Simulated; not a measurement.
# The vacancy V_Ti in K2TiF6 (P-3m1) at charge 0

Wanted: the geometry of V_Ti at charge 0 in K2TiF6 (P-3m1), and the states that it brings. We take a cell of 54 host atoms with 1 Ti taken out.

Method: plane-wave PAW DFT, PBEsol; relaxation and single points of a defect supercell.

In doubt: warnings of the run leave room for a lower electronic state, so energies may not be the lowest and differences between runs may mislead.

## (1) Starting point

The cell holds 53 atoms: 12 K, 5 Ti and 36 F. Cell: a = 9.892 Å, b = 9.892 Å, c = 9.271 Å, α = 90.0°, β = 90.0°, γ = 120.0°. It derives from K2TiF6 (space group P-3m1). Nearest the centre at fractional (0.333, 0.667, 0.500): F48 at 1.87 Å, F14 at 1.87 Å, F16 at 1.87 Å, F46 at 1.87 Å, F52 at 1.87 Å, F11 at 1.87 Å, K1 at 3.58 Å, K32 at 3.58 Å.

Coordinates:

```xyz
53
Lattice="8.5671 4.9462 0.0000 -8.5671 4.9462 0.0000 0.0000 0.0000 9.2708" Properties=species:S:1:pos:R:3 pbc="T T T"
K    -5.7114    3.2975    3.2439
K     0.0000    3.2975    3.2439
K     5.7114    3.2975    3.2439
K    -2.8557    1.6487    1.3915
K     2.8557    1.6487    1.3915
K     0.0000    6.5950    1.3915
Ti    0.0000    0.0000    0.0000
Ti   -2.8557    4.9462    0.0000
Ti    2.8557    4.9462    0.0000
F     1.3456    0.7769    3.5904
F    -1.5101    5.7231    3.5904
F     4.2013    5.7231    3.5904
F    -1.3456    0.7769    3.5904
F    -4.2013    5.7231    3.5904
F     1.5101    5.7231    3.5904
F    -2.8557    3.3924    3.5904
F     2.8557    3.3924    3.5904
F     0.0000    8.3386    3.5904
F     0.0000    1.5538    1.0450
F    -2.8557    6.5000    1.0450
F     2.8557    6.5000    1.0450
F    -4.2013    4.1693    1.0450
F     1.5101    4.1693    1.0450
F     7.2215    4.1693    1.0450
F    -7.2215    4.1693    1.0450
F    -1.5101    4.1693    1.0450
F     4.2013    4.1693    1.0450
K    -5.7114    3.2975    7.8793
K     0.0000    3.2975    7.8793
K     5.7114    3.2975    7.8793
K    -2.8557    1.6487    6.0269
K     2.8557    1.6487    6.0269
K     0.0000    6.5950    6.0269
Ti    0.0000    0.0000    4.6354
Ti    2.8557    4.9462    4.6354
F     1.3456    0.7769    8.2258
F    -1.5101    5.7231    8.2258
F     4.2013    5.7231    8.2258
F    -1.3456    0.7769    8.2258
F    -4.2013    5.7231    8.2258
F     1.5101    5.7231    8.2258
F    -2.8557    3.3924    8.2258
F     2.8557    3.3924    8.2258
F     0.0000    8.3386    8.2258
F     0.0000    1.5538    5.6804
F    -2.8557    6.5000    5.6804
F     2.8557    6.5000    5.6804
F    -4.2013    4.1693    5.6804
F     1.5101    4.1693    5.6804
F     7.2215    4.1693    5.6804
F    -7.2215    4.1693    5.6804
F    -1.5101    4.1693    5.6804
F     4.2013    4.1693    5.6804
```

The host's dielectric constants go in as inputs: (2.35, 2.35, 2.30) for the electrons alone, (9.46, 9.46, 10.69) with the ions, from a response run on this crystal (DFPT, PBEsol) at that run's own cell.

The cell's shortest repeat is 9.3 Å.

## (2) Geometry, PBEsol

Each atom starts 0.05 Å or so off its site in a random direction: a symmetric start keeps its symmetry, and would miss off-centre moves and Jahn–Teller distortions. Forces are taken at one point at (¼, ¼, ¼).

A first try with fixed occupations did not converge (80 cycles in all, 69 s). This run has a Fermi–Dirac width of 0.01 eV.

q0.relax_smeared/input.yaml

```yaml
crystal:
  lattice:
    - [8.56710139, 4.94621829, 0.0]
    - [-8.56710139, 4.94621829, 0.0]
    - [0.0, 0.0, 4.63539788]
  atoms:
    - { symbol: K, position: [0.0, 0.66666667, 0.69981213] }
    - { symbol: K, position: [0.33333333, 0.33333333, 0.69981213] }
    - { symbol: K, position: [0.66666667, 0.0, 0.69981213] }
    - { symbol: K, position: [0.0, 0.33333333, 0.30018787] }
    - { symbol: K, position: [0.33333333, 0.0, 0.30018787] }
    - { symbol: K, position: [0.66666667, 0.66666667, 0.30018787] }
    - { symbol: Ti, position: [0.0, 0.0, 0.0] }
    - { symbol: Ti, position: [0.33333333, 0.66666667, 0.0] }
    - { symbol: Ti, position: [0.66666667, 0.33333333, 0.0] }
    - { symbol: F, position: [0.15707123, 0.0, 0.77455413] }
    - { symbol: F, position: [0.49040457, 0.66666667, 0.77455413] }
    - { symbol: F, position: [0.8237379, 0.33333333, 0.77455413] }
    - { symbol: F, position: [0.0, 0.15707123, 0.77455413] }
    - { symbol: F, position: [0.33333333, 0.8237379, 0.77455413] }
    - { symbol: F, position: [0.66666667, 0.49040457, 0.77455413] }
    - { symbol: F, position: [0.1762621, 0.50959543, 0.77455413] }
    - { symbol: F, position: [0.50959543, 0.1762621, 0.77455413] }
    - { symbol: F, position: [0.84292877, 0.84292877, 0.77455413] }
    - { symbol: F, position: [0.15707123, 0.15707123, 0.22544587] }
    - { symbol: F, position: [0.49040457, 0.8237379, 0.22544587] }
    - { symbol: F, position: [0.8237379, 0.49040457, 0.22544587] }
    - { symbol: F, position: [0.1762621, 0.66666667, 0.22544587] }
    - { symbol: F, position: [0.50959543, 0.33333333, 0.22544587] }
    - { symbol: F, position: [0.84292877, 0.0, 0.22544587] }
    - { symbol: F, position: [0.0, 0.84292877, 0.22544587] }
    - { symbol: F, position: [0.33333333, 0.50959543, 0.22544587] }
    - { symbol: F, position: [0.66666667, 0.1762621, 0.22544587] }
  supercell: [1, 1, 2]
  defects: [{ vacancy: 34 }]
basis:
  ecutwfc: 420
  xc_grid: 2
hamiltonian:
  xc: pbesol
kpoints:
  mp_grid: { grid: [1, 1, 1], shift: [0.25, 0.25, 0.25] }
scf:
  occupations: { method: fermi_dirac, width: 0.01 }
  max_iter: 80
output:
  forces: true
  charged_corrections: { epsilon: [2.35, 2.35, 2.3], static_epsilon: [9.46, 9.46, 10.69] }
relax:
  f_tol: 0.02
  max_steps: 80
  random_displacement: { amplitude: 0.05, seed: 1945 }
checkpoint:
  write: "../q0.relax_smeared.run"
  compress: false
  write_wavefunctions: true
  write_every: 100000
```

Run with:

```console
$ dft run input.yaml --threads 8 --pin off --max-ram 22609MiB --backend cpu --events-out ev --progress --plain --runs-dir out
```

Numbers of over 12 decimals in the logs are rounded to 6 here.

The log of the run:

```text
[... repeated set-up lines and file paths are left out, and long positions are rounded to six places ...]
Engine: dft, aarch64-unknown-linux-gnu
Pseudopotentials: kind: paw
Pseudopotential: K, paw, valence charge 9, recommended cutoff 420 eV (normal), K.paw
Pseudopotential: Ti, paw, valence charge 12, recommended cutoff 420 eV (normal), Ti.paw
Pseudopotential: F, paw, valence charge 7, recommended cutoff 420 eV (normal), F.paw
Functional definition: PBEsol
  exchange = pbesol_x
  correlation = pbesol_c
Crystal: 53 atoms, lattice volume = 785.695 Å³
Basis set: ecut = 420 eV, 15427 PW (Γ), exchange–correlation on 144×144×128 points (8 copies of the dense FFT grid, shifted against one another)
Bands: 263, of which v1, the nominal top of the filled ones, is band 210 counted from 1 (209 counted from 0)
Symmetry: 1 space group operations
k-points: 1
Non-local potential: K, projectors of the file, l = 0: 3, l = 1: 2, l = 2: 2
Non-local potential: Ti, projectors of the file, l = 0: 3, l = 1: 2, l = 2: 3, l = 3: 1
Non-local potential: F, projectors of the file, l = 0: 2, l = 1: 2, l = 2: 1
PAW form: soft (Blöchl's): semilocal exchange-correlation on the pseudo side does not see the compensation charge
PAW frozen core: K, regenerated for the run's functional, and the local potential with it (the file was generated under x = pbe(κ = 0.804, μ = 0.219515), c = pbe(β = 0.066725))
PAW frozen core: Ti, regenerated for the run's functional, and the local potential with it (the file was generated under x = pbe(κ = 0.804, μ = 0.219515), c = pbe(β = 0.066725))
PAW frozen core: F, regenerated for the run's functional, and the local potential with it (the file was generated under x = pbe(κ = 0.804, μ = 0.219515), c = pbe(β = 0.066725))
PAW one-centre angular grid: K, 110 points (default); XC on 64 Gauss nodes
PAW one-centre angular grid: Ti, 590 points (default); XC on 64 Gauss nodes
PAW one-centre angular grid: F, 110 points (default); XC on 64 Gauss nodes
Initial density: superposition of atomic densities (neutral atoms: chi_scale 0, normalization atom), corrected by the library's trained network
Initial wavefunctions: pseudopotential atomic-orbital guess
Functional: x = pbesol(κ = 0.804, μ = 0.123457), c = pbesol(β = 0.046)
SCF iter   1: F=—  HF=-59431.772556 eV  |F-HF|=—  |Δ(HF+E_count)|=         —  Δρ=3.00e-2  dr2=4.25e0  ethr=1.77e-3  ⟨swp⟩=5.0  Hψ=1010  notcnv=0  defer=36
preconditioner: auto → LDOS  [insulator: Δε(μ)=0.044 eV  Ē_g=14.506 eV  σ=0.010 eV  W_gap=0.80  n_scr=198 (ndim 8)  ℏωp=25.0 eV  f_vac=0.077  D(μ)=48.80/eV (n_scr^D=512)  ε∞_Penn≈4.0  β→1.0]
SCF iter   2: F=—  HF=-59433.676081 eV  |F-HF|=—  |Δ(HF+E_count)|=    1.90e0  Δρ=6.32e-2  dr2=1.29e1  ethr=1.01e-3  ⟨swp⟩=3.0  Hψ=517  notcnv=0  defer=42  recentre
SCF iter   3: F=—  HF=-59431.072938 eV  |F-HF|=—  |Δ(HF+E_count)|=    2.60e0  Δρ=3.20e-2  dr2=4.79e0  ethr=1.01e-3  ⟨swp⟩=3.0  Hψ=535  notcnv=0  defer=39
SCF iter   4: F=—  HF=-59431.007898 eV  |F-HF|=—  |Δ(HF+E_count)|=   6.50e-2  Δρ=2.38e-2  dr2=2.55e0  ethr=1.01e-3  ⟨swp⟩=4.0  Hψ=653  notcnv=0  defer=42
SCF iter   5: F=—  HF=-59430.976821 eV  |F-HF|=—  |Δ(HF+E_count)|=   3.11e-2  Δρ=2.56e-2  dr2=3.83e0  ethr=6.07e-4  ⟨swp⟩=2.0  Hψ=224  notcnv=0  defer=42
SCF iter   6: F=—  HF=-59430.843070 eV  |F-HF|=—  |Δ(HF+E_count)|=   1.34e-1  Δρ=2.17e-2  dr2=1.51e0  ethr=6.07e-4  ⟨swp⟩=1.0  Hψ=221  notcnv=0  defer=42
SCF iter   7: F=—  HF=-59430.715528 eV  |F-HF|=—  |Δ(HF+E_count)|=   1.28e-1  Δρ=2.00e-2  dr2=1.40e0  ethr=3.58e-4  ⟨swp⟩=2.0  Hψ=306  notcnv=0  defer=42
SCF iter   8: F=—  HF=-59430.656174 eV  |F-HF|=—  |Δ(HF+E_count)|=   5.94e-2  Δρ=1.58e-2  dr2=7.69e-1  ethr=3.33e-4  ⟨swp⟩=1.0  Hψ=221  notcnv=0  defer=42
SCF iter   9: F=—  HF=-59430.650030 eV  |F-HF|=—  |Δ(HF+E_count)|=   6.14e-3  Δρ=1.50e-2  dr2=9.50e-1  ethr=1.83e-4  ⟨swp⟩=1.0  Hψ=303  notcnv=0  defer=42
SCF iter  10: F=—  HF=-59430.638141 eV  |F-HF|=—  |Δ(HF+E_count)|=   1.19e-2  Δρ=6.81e-3  dr2=1.96e-1  ethr=1.83e-4  ⟨swp⟩=1.0  Hψ=221  notcnv=0  defer=42
SCF iter  11: F=—  HF=-59430.641755 eV  |F-HF|=—  |Δ(HF+E_count)|=   3.61e-3  Δρ=4.75e-3  dr2=1.52e-1  ethr=4.66e-5  ⟨swp⟩=1.0  Hψ=221  notcnv=0  defer=42
SCF iter  12: F=—  HF=-59430.651058 eV  |F-HF|=—  |Δ(HF+E_count)|=   9.30e-3  Δρ=4.49e-3  dr2=1.37e-1  ethr=3.63e-5  ⟨swp⟩=3.0  Hψ=226  notcnv=0  defer=42
SCF iter  13: F=—  HF=-59430.657711 eV  |F-HF|=—  |Δ(HF+E_count)|=   6.65e-3  Δρ=3.60e-3  dr2=1.14e-1  ethr=3.27e-5  ⟨swp⟩=1.0  Hψ=221  notcnv=0  defer=42
SCF iter  14: F=—  HF=-59430.661971 eV  |F-HF|=—  |Δ(HF+E_count)|=   4.26e-3  Δρ=3.43e-3  dr2=1.10e-1  ethr=2.70e-5  ⟨swp⟩=1.0  Hψ=221  notcnv=0  defer=42
SCF iter  15: F=—  HF=-59430.662999 eV  |F-HF|=—  |Δ(HF+E_count)|=   1.03e-3  Δρ=3.40e-3  dr2=1.07e-1  ethr=2.63e-5  ⟨swp⟩=1.0  Hψ=221  notcnv=0  defer=42
SCF iter  16: F=—  HF=-59430.664817 eV  |F-HF|=—  |Δ(HF+E_count)|=   1.82e-3  Δρ=4.31e-3  dr2=1.40e-1  ethr=2.55e-5  ⟨swp⟩=1.0  Hψ=221  notcnv=0  defer=42
SCF iter  17: F=—  HF=-59430.666495 eV  |F-HF|=—  |Δ(HF+E_count)|=   1.68e-3  Δρ=3.48e-3  dr2=1.07e-1  ethr=2.55e-5  ⟨swp⟩=1.0  Hψ=221  notcnv=0  defer=42
SCF iter  18: F=—  HF=-59430.666706 eV  |F-HF|=—  |Δ(HF+E_count)|=   2.11e-4  Δρ=2.77e-3  dr2=7.30e-2  ethr=2.55e-5  ⟨swp⟩=1.0  Hψ=221  notcnv=0  defer=42
SCF iter  19: F=—  HF=-59430.667602 eV  |F-HF|=—  |Δ(HF+E_count)|=   8.97e-4  Δρ=2.96e-3  dr2=8.51e-2  ethr=1.74e-5  ⟨swp⟩=1.0  Hψ=303  notcnv=0  defer=42
SCF iter  20: F=—  HF=-59430.667702 eV  |F-HF|=—  |Δ(HF+E_count)|=   1.00e-4  Δρ=2.91e-3  dr2=8.26e-2  ethr=1.74e-5  ⟨swp⟩=1.0  Hψ=221  notcnv=0  defer=42
SCF iter  21: F=—  HF=-59430.667953 eV  |F-HF|=—  |Δ(HF+E_count)|=   2.51e-4  Δρ=2.72e-3  dr2=6.98e-2  ethr=1.74e-5  ⟨swp⟩=1.0  Hψ=221  notcnv=0  defer=42
SCF iter  22: F=—  HF=-59430.667762 eV  |F-HF|=—  |Δ(HF+E_count)|=   1.91e-4  Δρ=2.26e-3  dr2=5.07e-2  ethr=1.66e-5  ⟨swp⟩=1.0  Hψ=221  notcnv=0  defer=42
SCF iter  23: F=—  HF=-59430.667538 eV  |F-HF|=—  |Δ(HF+E_count)|=   2.24e-4  Δρ=2.11e-3  dr2=4.54e-2  ethr=1.21e-5  ⟨swp⟩=1.0  Hψ=221  notcnv=0  defer=42
SCF iter  24: F=—  HF=-59430.667487 eV  |F-HF|=—  |Δ(HF+E_count)|=   5.13e-5  Δρ=2.07e-3  dr2=4.49e-2  ethr=1.08e-5  ⟨swp⟩=1.0  Hψ=221  notcnv=0  defer=42
SCF iter  25: F=—  HF=-59430.667328 eV  |F-HF|=—  |Δ(HF+E_count)|=   1.59e-4  Δρ=2.10e-3  dr2=4.63e-2  ethr=1.07e-5  ⟨swp⟩=1.0  Hψ=221  notcnv=0  defer=42
SCF iter  26: F=—  HF=-59430.667324 eV  |F-HF|=—  |Δ(HF+E_count)|=   3.13e-6  Δρ=2.11e-3  dr2=4.68e-2  ethr=1.07e-5  ⟨swp⟩=1.0  Hψ=221  notcnv=0  defer=42
[...]
relax step  16: F+E_penalty+E_count = -59434.38715477 eV  Δ(F+E_penalty+E_count) = -1.772e-1 eV  max|allowed force component| = 3.551e-1 eV/Å  Δτ_max = 0.1949 Å  (20 SCF iters, dr2 threshold 1.00e-4 eV, accepted)
relax step  17: F+E_penalty+E_count = -59434.47737318 eV  Δ(F+E_penalty+E_count) = -9.022e-2 eV  max|allowed force component| = 2.308e-1 eV/Å  Δτ_max = 0.2000 Å  (10 SCF iters, dr2 threshold 5.36e-5 eV, accepted)
relax step  18: F+E_penalty+E_count = -59434.52226096 eV  Δ(F+E_penalty+E_count) = -4.489e-2 eV  max|allowed force component| = 2.505e-1 eV/Å  Δτ_max = 0.1281 Å  (25 SCF iters, dr2 threshold 2.25e-5 eV, accepted)
relax step  19: F+E_penalty+E_count = -59434.54800605 eV  Δ(F+E_penalty+E_count) = -2.575e-2 eV  max|allowed force component| = 1.754e-1 eV/Å  Δτ_max = 0.2000 Å  (10 SCF iters, dr2 threshold 2.65e-5 eV, accepted)
relax step  20: F+E_penalty+E_count = -59434.57004830 eV  Δ(F+E_penalty+E_count) = -2.204e-2 eV  max|allowed force component| = 1.497e-1 eV/Å  Δτ_max = 0.0950 Å  (9 SCF iters, dr2 threshold 1.51e-5 eV, accepted)
relax step  21: F+E_penalty+E_count = -59434.60296119 eV  Δ(F+E_penalty+E_count) = -3.291e-2 eV  max|allowed force component| = 2.432e-1 eV/Å  Δτ_max = 0.1951 Å  (10 SCF iters, dr2 threshold 1.10e-5 eV, accepted)
relax step  22: F+E_penalty+E_count = -59434.63414979 eV  Δ(F+E_penalty+E_count) = -3.119e-2 eV  max|allowed force component| = 3.199e-1 eV/Å  Δτ_max = 0.1971 Å  (10 SCF iters, dr2 threshold 4.31e-5 eV, accepted)
relax step  23: F+E_penalty+E_count = -59434.67202365 eV  Δ(F+E_penalty+E_count) = -3.787e-2 eV  max|allowed force component| = 2.948e-1 eV/Å  Δτ_max = 0.1966 Å  (9 SCF iters, dr2 threshold 1.00e-4 eV, accepted)
relax step  24: F+E_penalty+E_count = -59434.70596001 eV  Δ(F+E_penalty+E_count) = -3.394e-2 eV  max|allowed force component| = 1.849e-1 eV/Å  Δτ_max = 0.1971 Å  (8 SCF iters, dr2 threshold 7.38e-5 eV, accepted)
relax step  25: F+E_penalty+E_count = -59434.69746717 eV  Δ(F+E_penalty+E_count) = +8.493e-3 eV  max|allowed force component| = 3.520e-1 eV/Å  Δτ_max = 0.1950 Å  (10 SCF iters, dr2 threshold 1.34e-5 eV, rejected (line search))
relax step  26: F+E_penalty+E_count = -59434.72007987 eV  Δ(F+E_penalty+E_count) = -1.412e-2 eV  max|allowed force component| = 1.203e-1 eV/Å  Δτ_max = 0.0975 Å  (12 SCF iters, accepted)
relax step  27: F+E_penalty+E_count = -59434.72461937 eV  Δ(F+E_penalty+E_count) = -4.540e-3 eV  max|allowed force component| = 4.571e-2 eV/Å  Δτ_max = 0.0969 Å  (9 SCF iters, dr2 threshold 5.69e-6 eV, accepted)
relax step  28: F+E_penalty+E_count = -59434.72667087 eV  Δ(F+E_penalty+E_count) = -2.051e-3 eV  max|allowed force component| = 2.740e-2 eV/Å  Δτ_max = 0.0265 Å  (10 SCF iters, accepted)
relax step  29: F+E_penalty+E_count = -59434.72630293 eV  Δ(F+E_penalty+E_count) = +3.679e-4 eV  max|allowed force component| = 5.496e-2 eV/Å  Δτ_max = 0.0363 Å  (10 SCF iters, rejected (line search))
SCF iter   1: F=—  HF=-59434.730915 eV  |F-HF|=—  |Δ(HF+E_count)|=         —  Δρ=2.10e-3  dr2=1.16e-2  ethr=1.86e-5  ⟨swp⟩=5.0  Hψ=700  notcnv=0  defer=36
SCF iter   2: F=—  HF=-59434.728368 eV  |F-HF|=—  |Δ(HF+E_count)|=   2.55e-3  Δρ=1.15e-3  dr2=4.13e-3  ethr=2.77e-6  ⟨swp⟩=2.0  Hψ=483  notcnv=0  defer=46
SCF iter   3: F=—  HF=-59434.728397 eV  |F-HF|=—  |Δ(HF+E_count)|=   2.88e-5  Δρ=1.05e-3  dr2=6.51e-3  ethr=9.84e-7  ⟨swp⟩=2.0  Hψ=394  notcnv=0  defer=46
SCF iter   4: F=—  HF=-59434.727654 eV  |F-HF|=—  |Δ(HF+E_count)|=   7.43e-4  Δρ=2.12e-4  dr2=2.13e-4  ethr=9.84e-7  ⟨swp⟩=2.0  Hψ=394  notcnv=0  defer=46
SCF iter   5: F=—  HF=-59434.727628 eV  |F-HF|=—  |Δ(HF+E_count)|=   2.59e-5  Δρ=9.79e-5  dr2=5.27e-5  ethr=5.06e-8  ⟨swp⟩=2.0  Hψ=394  notcnv=0  defer=46
SCF iter   6: F=—  HF=-59434.727552 eV  |F-HF|=—  |Δ(HF+E_count)|=   7.63e-5  Δρ=2.81e-5  dr2=7.13e-6  ethr=1.25e-8  ⟨swp⟩=2.0  Hψ=393  notcnv=0  defer=46
SCF iter   7: F=—  HF=-59434.727553 eV  |F-HF|=—  |Δ(HF+E_count)|=   8.86e-7  Δρ=1.78e-5  dr2=2.22e-6  ethr=1.70e-9  ⟨swp⟩=2.0  Hψ=391  notcnv=0  defer=46
SCF iter   8: F=—  HF=-59434.727553 eV  |F-HF|=—  |Δ(HF+E_count)|=   4.60e-7  Δρ=4.98e-6  dr2=1.65e-7  ethr=5.28e-10  ⟨swp⟩=2.0  Hψ=393  notcnv=0  defer=46
SCF iter   9: F=-59434.727553 eV  HF=-59434.727553 eV  |F-HF|=3.65e-8  |Δ(HF+E_count)|=   1.12e-7  Δρ=3.78e-6  dr2=8.82e-8  ethr=2.38e-11  ⟨swp⟩=4.0  Hψ=773  notcnv=0
SCF 30 converged in 9 iterations: F = -59434.727553 eV  dr2 = 8.82e-8
relax step  30: F+E_penalty+E_count = -59434.72755344 eV  Δ(F+E_penalty+E_count) = -8.826e-4 eV  max|allowed force component| = 1.462e-2 eV/Å  Δτ_max = 0.0168 Å  (9 SCF iters, accepted)
NSCF: frozen V_eff on 1 k-points
the band table was solved once a step of the walk had ended and its energy, with any forces and stress, was formed, with the checks that follow a solve (1023 applications of the Hamiltonian). They found nothing against the state; [...]
SCF converged after 9 iterations
Free energy (F): -59434.727553 eV
Harris-Foulkes:  -59434.727553 eV  (|F-HF|=3.65e-8)
Internal energy: -59434.727553 eV  (E = F + TS)
E sigma→0 (E₀):  -59434.727553 eV
Fermi energy:    3.499824 eV
--- Per-component energies (eV) ---
  E_band       = -3911.597029
  E_kinetic    = 11812.802209
  E_local      = -36393.241295  (includes V_loc(G=0)·N_el)
  E_nonlocal   = 2827.716208
  E_hartree    = 13802.089693
  E_xc         = -4921.207210
  E_vxc        = -6228.538976  (∫ρ·V_xc dr)
  E_paw        = -21198.514820  (= ΣΔE_a)
  E_vpaw       = -3534.590309  (= ΣTr[D̂ρ^β])
  E_aug_tail   = 0.072830  (compensation charges beyond the density's cutoff)
  E_ewald      = -25367.964646
  E_core_change = 3.519478  (= ΣΔE_core)
  E_smearing   = -0.000000  (= −TS)
  E_closure    = -0.000000  (closes the sum)
  Σ components = -59434.727553   (vs F -59434.727553, Δ=0.00e0)
--- Forces (eV/Å), atoms counted from 1 ---
  atom   1  K     -0.00176201    -0.00419577    -0.00611537
  atom   2  K     -0.00290459     0.00012806     0.00020552
  atom   3  K      0.00238968     0.00362713    -0.00416000
  [... 7 atoms left out ...]
  atom  11  F     -0.00186829     0.00115821    -0.00359649
  [... 2 atoms left out ...]
  atom  14  F      0.00221683     0.00245942     0.00218398
  [... 1 atom left out ...]
  atom  16  F     -0.00201032     0.00724165     0.00313396
  [... 14 atoms left out ...]
  atom  31  K      0.00433671    -0.00271144    -0.00282684
  atom  32  K     -0.00109249     0.00381767     0.00529655
  [... 13 atoms left out ...]
  atom  46  F     -0.00181892    -0.00145014    -0.00163994
  [... 1 atom left out ...]
  atom  48  F      0.00552770    -0.00398445    -0.00611764
  [... 3 atoms left out ...]
  atom  52  F     -0.00030154    -0.00036221    -0.00362650
  [... 1 atom left out ...]
  max |Σ_I F_I| component: 6.73e-5 eV/Å
--- Band table (eV) ---
  k-point 0: bands = ["-53.8230", "-53.7153", "-53.7049", "-53.5651", [... 255 left out ...] "12.7118", "12.7428", "12.7850", "12.8250"]
--- Relaxed structure (30 steps of the walk, 28 accepted, 0 SCFs on fresh bases) ---
  F+E_penalty+E_count = -59434.72755344 eV   max|allowed force component| = 1.462e-2 eV/Å
  atoms:
    - { symbol: K, position: [-0.012371, 0.633841, 0.338001] }
    - { symbol: K, position: [0.303722, 0.354505, 0.358873] }
    - { symbol: K, position: [0.675925, 0.006409, 0.359742] }
    [... 7 atoms left out ...]
    - { symbol: F, position: [0.428584, 0.681400, 0.610920] }
    [... 2 atoms left out ...]
    - { symbol: F, position: [0.346959, 0.792945, 0.343597] }
    [... 1 atom left out ...]
    - { symbol: F, position: [0.118986, 0.464737, 0.375722] }
    [... 14 atoms left out ...]
    - { symbol: K, position: [0.019390, 0.345851, 0.615811] }
    - { symbol: K, position: [0.342756, 0.013280, 0.663888] }
    [... 13 atoms left out ...]
    - { symbol: F, position: [0.523883, 0.879379, 0.606812] }
    [... 1 atom left out ...]
    - { symbol: F, position: [0.256211, 0.782425, 0.470174] }
    [... 3 atoms left out ...]
    - { symbol: F, position: [0.344555, 0.482077, 0.618531] }
    [... 1 atom left out ...]
```

Wall time 14 min (8 threads of Arm Neoverse V2, shared host); peak memory 1.7 GiB; 56 min of CPU time.

(Continued in part 2 of 2.)

[Logs are printed without paths, hosts, clocks, repeated set-up lines and the standing remarks that a program may print on its own settings, such as how far it seeks lower states.]

[Hosts, paths, dates, database ids (printed as entryN), source tags and the programs' standing remarks are cut or masked in the printed files.]

[A defect's name tells the site on which it was built; relaxed atoms can leave that site.]

[For some hosts the program warned that the k-mesh of the response run may be too coarse for force constants and the static dielectric constant; such warnings are not shown here.]
